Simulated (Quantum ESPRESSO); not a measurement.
# LiBr (Fm-3m): phonons against volume

Aim: how the vibrations of LiBr shift with volume, and the expansion that follows.

Measurements to reproduce:
- volume expansion coefficient 149.4 1e-6/K and heat capacity C_P per formula unit 48.9 J/mol/K near room temperature (given in “High-Throughput Prediction of Finite-Temperature Properties using the Quasi-Harmonic Approximation”, 2016, arXiv:1603.06924)
- volume expansion coefficient 146.7 1e-6/K near room temperature (given in “Descriptors for thermal expansion in solids”, 2017, arXiv:1701.03966)

Program: Quantum ESPRESSO 7.5. Level of theory: DFT PBE+D3(BJ), scalar-relativistic, plane waves, GBRV ultrasoft pseudopotentials. Results are calculated unless marked as measured.

### 1. Starting point

It takes space group Fm-3m (No. 225, cubic). Conventional cell: a = 5.501 Å, b = 5.501 Å, c = 5.501 Å, α = 90.00°, β = 90.00°, γ = 90.00°. Li has 6 Br at 2.75 Å nearest. Nearest to Br lie 6 Li at 2.75 Å. Farther neighbours and most contacts between anions are not listed.

### 2. Probe on a coarse mesh

Before spending time, one coarse run tells the gap and the pressure of the starting cell.

probe.in

```
 &control
    calculation='scf',
    prefix='x',
    outdir='./tmp',
    pseudo_dir='./pseudo',
    tprnfor=.true.,
    tstress=.true.,
    verbosity='high',
 /
 &system
    ibrav=0,
    nat=2,
    ntyp=2,
    ecutwfc=45.0,
    ecutrho=270.0,
    occupations='smearing',
    smearing='gaussian',
    degauss=0.01,
    vdw_corr='grimme-d3',
    dftd3_version=4,
    dftd3_threebody=.false.,
 /
 &electrons
    conv_thr=1.0d-07,
    mixing_beta=0.7,
    electron_maxstep=100,
 /
ATOMIC_SPECIES
 Li      6.9400  Li.upf
 Br     79.9040  Br.upf
CELL_PARAMETERS angstrom
     0.000000000    2.750650000    2.750650000
     2.750650000    0.000000000    2.750650000
     2.750650000    2.750650000    0.000000000
ATOMIC_POSITIONS crystal
 Li     0.000000000   0.000000000   0.000000000
 Br     0.500000000   0.500000000   0.500000000
K_POINTS automatic
 6 6 6 0 0 0
```

Command:

```bash
$ OMP_NUM_THREADS=1 mpirun -n 4 pw.x -nk 4 -in probe.in > probe.out
```

What it wrote:

```text
Program PWSCF v.7.5

     This program is part of the open-source Quantum ESPRESSO suite
     for quantum simulation of materials; please cite
         "P. Giannozzi et al., J. Phys.:Condens. Matter 21 395502 (2009);
         "P. Giannozzi et al., J. Phys.:Condens. Matter 29 465901 (2017);
         "P. Giannozzi et al., J. Chem. Phys. 152 154105 (2020);
     in publications or presentations arising from this work. More details at

     Message from routine setup:
     using ibrav=0 with symmetry is DISCOURAGED, use correct ibrav instead

     G-vector sticks info
     --------------------
     sticks:   dense  smooth     PW     G-vecs:    dense   smooth      PW
     Sum        1015     673    211                20995    11575    1989

     Using Slab Decomposition

     bravais-lattice index     =            0
     lattice parameter (alat)  =       7.3510  a.u.
     unit-cell volume          =     280.8876 (a.u.)^3
     number of atoms/cell      =            2
     number of atomic types    =            2
     number of electrons       =        10.00
     number of Kohn-Sham states=            9
     kinetic-energy cutoff     =      45.0000  Ry
     charge density cutoff     =     270.0000  Ry
     scf convergence threshold =      1.0E-07
     mixing beta               =       0.7000
     number of iterations used =            8  plain     mixing
     Exchange-correlation=  SLA  PW   PBX  PBC
                           (   1   4   3   4   0   0   0)

     celldm(1)=   7.351047  celldm(2)=   0.000000  celldm(3)=   0.000000
     celldm(4)=   0.000000  celldm(5)=   0.000000  celldm(6)=   0.000000

     crystal axes: (cart. coord. in units of alat)
               a(1) = (   0.000000   0.707107   0.707107 )
               a(2) = (   0.707107   0.000000   0.707107 )
               a(3) = (   0.707107   0.707107   0.000000 )

     reciprocal axes: (cart. coord. in units 2 pi/alat)
               b(1) = ( -0.707107  0.707107  0.707107 )
               b(2) = (  0.707107 -0.707107  0.707107 )
               b(3) = (  0.707107  0.707107 -0.707107 )

     PseudoPot. # 1 for Li read from file:
     ./pseudo/Li.upf
     Pseudo is Ultrasoft, Zval =  3.0
     Using radial grid of  751 points,  5 beta functions with:
                l(1) =   0
                l(2) =   0
                l(3) =   0
                l(4) =   1
                l(5) =   1
     Q(r) pseudized with 10 coefficients,  rinner =    1.150   1.150   1.150

     PseudoPot. # 2 for Br read from file:
     ./pseudo/Br.upf
     Pseudo is Ultrasoft + core correction, Zval =  7.0
     Using radial grid of  879 points,  6 beta functions with:
                l(1) =   0
                l(2) =   0
                l(3) =   1
                l(4) =   1
                l(5) =   2
                l(6) =   2
     Q(r) pseudized with  8 coefficients,  rinner =    1.100   1.100   1.100
                                                       1.100   1.100

     atomic species   valence    mass     pseudopotential
     Li                3.00     6.94000     Li( 1.00)
     Br                7.00    79.90400     Br( 1.00)

     48 Sym. Ops., with inversion, found

                                    s                        frac. trans.

      isym =  1     identity

 cryst.   s( 1) = (     1          0          0      )
                  (     0          1          0      )
                  (     0          0          1      )

 cart.    s( 1) = (  1.0000000 -0.0000000  0.0000000 )
                  ( -0.0000000  1.0000000  0.0000000 )
                  ( -0.0000000  0.0000000  1.0000000 )

      isym =  2     180 deg rotation - cart. axis [0,0,1]

 cryst.   s( 2) = (     0          1         -1      )
                  (     1          0         -1      )
                  (     0          0         -1      )

 cart.    s( 2) = ( -1.0000000  0.0000000  0.0000000 )
                  (  0.0000000 -1.0000000  0.0000000 )
                  (  0.0000000 -0.0000000  1.0000000 )

      isym =  3     180 deg rotation - cart. axis [0,1,0]

 cryst.   s( 3) = (     0         -1          1      )
                  (     0         -1          0      )
                  (     1         -1          0      )

 cart.    s( 3) = ( -1.0000000 -0.0000000 -0.0000000 )
                  (  0.0000000  1.0000000 -0.0000000 )
                  (  0.0000000  0.0000000 -1.0000000 )

      isym =  4     180 deg rotation - cart. axis [1,0,0]

 cryst.   s( 4) = (    -1          0          0      )
                  (    -1          0          1      )
                  (    -1          1          0      )

 cart.    s( 4) = (  1.0000000  0.0000000 -0.0000000 )
                  ( -0.0000000 -1.0000000 -0.0000000 )
                  ( -0.0000000 -0.0000000 -1.0000000 )

      isym =  5     180 deg rotation - cart. axis [1,1,0]

 cryst.   s( 5) = (    -1          0          1      )
[...]
cart.    s( 5) = ( -0.0000000  1.0000000 -0.0000000 )
[...]
isym =  6     180 deg rotation - cart. axis [1,-1,0]

 cryst.   s( 6) = (     0         -1          0      )
[...]
cart.    s( 6) = (  0.0000000 -1.0000000 -0.0000000 )
[...]
isym =  7      90 deg rotation - cart. axis [0,0,-1]

 cryst.   s( 7) = (     0          1          0      )
[...]
cart.    s( 7) = (  0.0000000  1.0000000  0.0000000 )
[...]
isym =  8      90 deg rotation - cart. axis [0,0,1]

 cryst.   s( 8) = (     1          0         -1      )
[...]
cart.    s( 8) = ( -0.0000000 -1.0000000  0.0000000 )
[...]
isym =  9     180 deg rotation - cart. axis [1,0,1]

 cryst.   s( 9) = (    -1          1          0      )
[...]
cart.    s( 9) = (  0.0000000  0.0000000  1.0000000 )
[...]
isym = 10     180 deg rotation - cart. axis [-1,0,1]

 cryst.   s(10) = (     0          0         -1      )
[...]
cart.    s(10) = ( -0.0000000  0.0000000 -1.0000000 )
[...]
isym = 11      90 deg rotation - cart. axis [0,1,0]

 cryst.   s(11) = (     0          0          1      )
[...]
cart.    s(11) = ( -0.0000000 -0.0000000  1.0000000 )
[...]
isym = 12      90 deg rotation - cart. axis [0,-1,0]

 cryst.   s(12) = (     1         -1          0      )
[...]
cart.    s(12) = (  0.0000000 -0.0000000 -1.0000000 )
[...]
isym = 13     180 deg rotation - cart. axis [0,1,1]

[...]
1.0000   1.0000   1.0000   1.0000   1.0000   0.0000   0.0000   0.0000
     0.0000

          k =-0.3536-0.3536 0.3536 (  1458 PWs)   bands (ev):

   -42.3684 -10.9698  -0.8832   1.7312   1.7312   7.6194  10.1040  10.1040
    13.7488

     occupation numbers
     1.0000   1.0000   1.0000   1.0000   1.0000   0.0000   0.0000   0.0000
     0.0000

          k = 0.2357 0.0000-0.0000 (  1431 PWs)   bands (ev):

   -42.3691 -11.2930   1.1245   1.6707   1.6707   8.2519  11.0753  11.0925
    12.6698

     occupation numbers
     1.0000   1.0000   1.0000   1.0000   1.0000   0.0000   0.0000   0.0000
     0.0000

          k = 0.3536 0.1179-0.1179 (  1426 PWs)   bands (ev):

   -42.3687 -11.0954   0.0539   1.4285   1.4598   8.9404  10.1316  10.9320
    11.9802

     occupation numbers
     1.0000   1.0000   1.0000   1.0000   1.0000   0.0000   0.0000   0.0000
     0.0000

          k =-0.2357-0.4714 0.4714 (  1435 PWs)   bands (ev):

   -42.3683 -10.9246  -0.6712   1.0653   1.4792   8.5770   9.9667  10.9310
    12.7289

     occupation numbers
     1.0000   1.0000   1.0000   1.0000   1.0000   0.0000   0.0000   0.0000
     0.0000

          k =-0.1179-0.3536 0.3536 (  1427 PWs)   bands (ev):

   -42.3684 -10.9691  -0.4705   0.9161   1.7110   8.6072  10.4636  10.5666
    12.3870

     occupation numbers
     1.0000   1.0000   1.0000   1.0000   1.0000   0.0000   0.0000   0.0000
     0.0000

          k = 0.0000-0.2357 0.2357 (  1416 PWs)   bands (ev):

[...]
occupation numbers
[...]
k = 0.4714 0.0000-0.0000 (  1439 PWs)   bands (ev):

[...]
occupation numbers
[...]
k =-0.1179-0.5893 0.5893 (  1435 PWs)   bands (ev):

[...]
occupation numbers
[...]
k =-0.0000-0.4714 0.4714 (  1430 PWs)   bands (ev):

[...]
occupation numbers
[...]
k =-0.7071 0.0000 0.0000 (  1428 PWs)   bands (ev):

   -42.3681 -10.7796  -0.8836   0.8576   0.8576   8.2348   9.1127  13.6143
    14.4410

     occupation numbers
     1.0000   1.0000   1.0000   1.0000   1.0000   0.0000   0.0000   0.0000
     0.0000

          k =-0.2357-0.4714 0.7071 (  1429 PWs)   bands (ev):

   -42.3683 -10.9232  -0.2997   0.5998   1.3361   9.5515  10.0692  10.5817
    12.4855

     occupation numbers
     1.0000   1.0000   1.0000   1.0000   1.0000   0.0000   0.0000   0.0000
     0.0000

          k =-0.1179-0.3536 0.5893 (  1430 PWs)   bands (ev):

   -42.3682 -10.8324  -0.4133   0.2327   1.1620   9.6731   9.8808  11.6930
    12.0891

     occupation numbers
     1.0000   1.0000   1.0000   1.0000   1.0000   0.0000   0.0000   0.0000
     0.0000

          k =-0.7071 0.2357 0.0000 (  1430 PWs)   bands (ev):

   -42.3681 -10.7832  -0.5361   0.3101   0.8553   9.1439  10.3136  11.7853
    12.5392

     occupation numbers
     1.0000   1.0000   1.0000   1.0000   1.0000   0.0000   0.0000   0.0000
     0.0000

     the Fermi energy is     4.6394 ev

!    total energy              =     -61.58163115 Ry
     estimated scf accuracy    <       0.00000004 Ry
     smearing contrib. (-TS)   =      -0.00000000 Ry
     internal energy E=F+TS    =     -61.58163115 Ry

     The total energy is F=E-TS. E is the sum of the following terms:
     one-electron contribution =      -8.60300704 Ry
     hartree contribution      =       6.65375325 Ry
     xc contribution           =     -29.61516049 Ry
     ewald contribution        =     -29.98194216 Ry
     DFT-D3 Dispersion         =      -0.03527472 Ry

     convergence has been achieved in   6 iterations

     Forces acting on atoms (cartesian axes, Ry/au):

     atom    1 type  1   force =     0.00000000   -0.00000000   -0.00000000
     atom    2 type  2   force =    -0.00000000    0.00000000    0.00000000
     The non-local contrib.  to forces
     atom    1 type  1   force =    -0.00000000    0.00000000    0.00000000
     atom    2 type  2   force =     0.00000000    0.00000000    0.00000000
     The ionic contribution  to forces
     atom    1 type  1   force =    -0.00000000   -0.00000000   -0.00000000
     atom    2 type  2   force =    -0.00000000    0.00000000   -0.00000000
     The local contribution  to forces
     atom    1 type  1   force =     0.00000000    0.00000000    0.00000000
     atom    2 type  2   force =     0.00000000    0.00000000    0.00000000
     The core correction contribution to forces
     atom    1 type  1   force =     0.00000000    0.00000000    0.00000000
     atom    2 type  2   force =    -0.00000000    0.00000000    0.00000000
     The Hubbard contrib.    to forces
     atom    1 type  1   force =     0.00000000    0.00000000    0.00000000
     atom    2 type  2   force =     0.00000000    0.00000000    0.00000000
     The SCF correction term to forces
     atom    1 type  1   force =    -0.00000000    0.00000000    0.00000000
     atom    2 type  2   force =     0.00000000   -0.00000000   -0.00000000

     DFT-D3 dispersion contribution to forces:
     atom    1 type  1   force =     0.00000000   -0.00000000   -0.00000000
     atom    2 type  2   force =    -0.00000000    0.00000000    0.00000000

     Total force =     0.000000     Total SCF correction =     0.000000

     DFT-D3 dispersion Force =     0.000000

     Computing stress (Cartesian axis) and pressure

          total   stress  (Ry/bohr**3)                   (kbar)     P=      -17.64
  -0.00011991  -0.00000000   0.00000000          -17.64       -0.00        0.00
  -0.00000000  -0.00011991  -0.00000000           -0.00      -17.64       -0.00
   0.00000000  -0.00000000  -0.00011991            0.00       -0.00      -17.64

     kinetic stress (kbar)   4209.12     -0.00     -0.00
                               -0.00   4209.12      0.00
                               -0.00     -0.00   4209.12

     local   stress (kbar)   4146.08      0.00      0.00
                                0.00   4146.08      0.00
                                0.00      0.00   4146.08

     nonloc. stress (kbar)  -2364.69      0.00     -0.00
                                0.00  -2364.69     -0.00
                               -0.00     -0.00  -2364.69

     hartree stress (kbar)   1161.56      0.00      0.00
                                0.00   1161.56      0.00
                                0.00      0.00   1161.56

     exc-cor stress (kbar)   8846.33     -0.00      0.00
                               -0.00   8846.33      0.00
                                0.00      0.00   8846.33

     corecor stress (kbar) -10762.78     -0.00     -0.00
                               -0.00 -10762.78     -0.00
                               -0.00     -0.00 -10762.78

     ewald   stress (kbar)  -5234.00     -0.00      0.00
                               -0.00  -5234.00      0.00
                                0.00      0.00  -5234.00

     hubbard stress (kbar)      0.00      0.00      0.00
                                0.00      0.00      0.00
                                0.00      0.00      0.00

     DFT-D   stress (kbar)    -19.26      0.00     -0.00
[...]
XDM     stress (kbar)      0.00      0.00      0.00
[...]
dft-nl  stress (kbar)      0.00      0.00      0.00
                                0.00      0.00      0.00
                                0.00      0.00      0.00

     TS-vdW  stress (kbar)      0.00      0.00      0.00
                                0.00      0.00      0.00
                                0.00      0.00      0.00

     MDB     stress (kbar)      0.00      0.00      0.00
                                0.00      0.00      0.00
                                0.00      0.00      0.00

     3D-RISM stress (kbar)      0.00      0.00      0.00
                                0.00      0.00      0.00
                                0.00      0.00      0.00

     Writing all to output data dir ./tmp/x.save/ :
     XML data file, charge density, pseudopotentials, collected wavefunctions

   JOB DONE.
```

Elapsed: 3.1 s, on 4 MPI ranks of Intel Xeon Platinum 8488C (Sapphire Rapids), shared host; 12 s of CPU time.

Numbers from this step:

```
volume per atom   : 20.81 Å³
pressure          : -1.764 GPa
gap on the k-mesh : 4.937 eV
```

The start is under -1.8 GPa at this level and looks like an insulator or semiconductor on this mesh.

(Part 1 of 9 ends here.)

[Logs are printed without paths, hosts, clocks, repeated set-up lines and the standing remarks that a program may print on its own settings, such as how far it seeks lower states.]

[Hosts, paths, dates, database ids (printed as entryN), source tags and the programs' standing remarks are cut or masked in the printed files.]

[A step with changed settings may run another functional than the one named; its input shows which.]

[Of the runs on displaced cells, only some may be shown.]
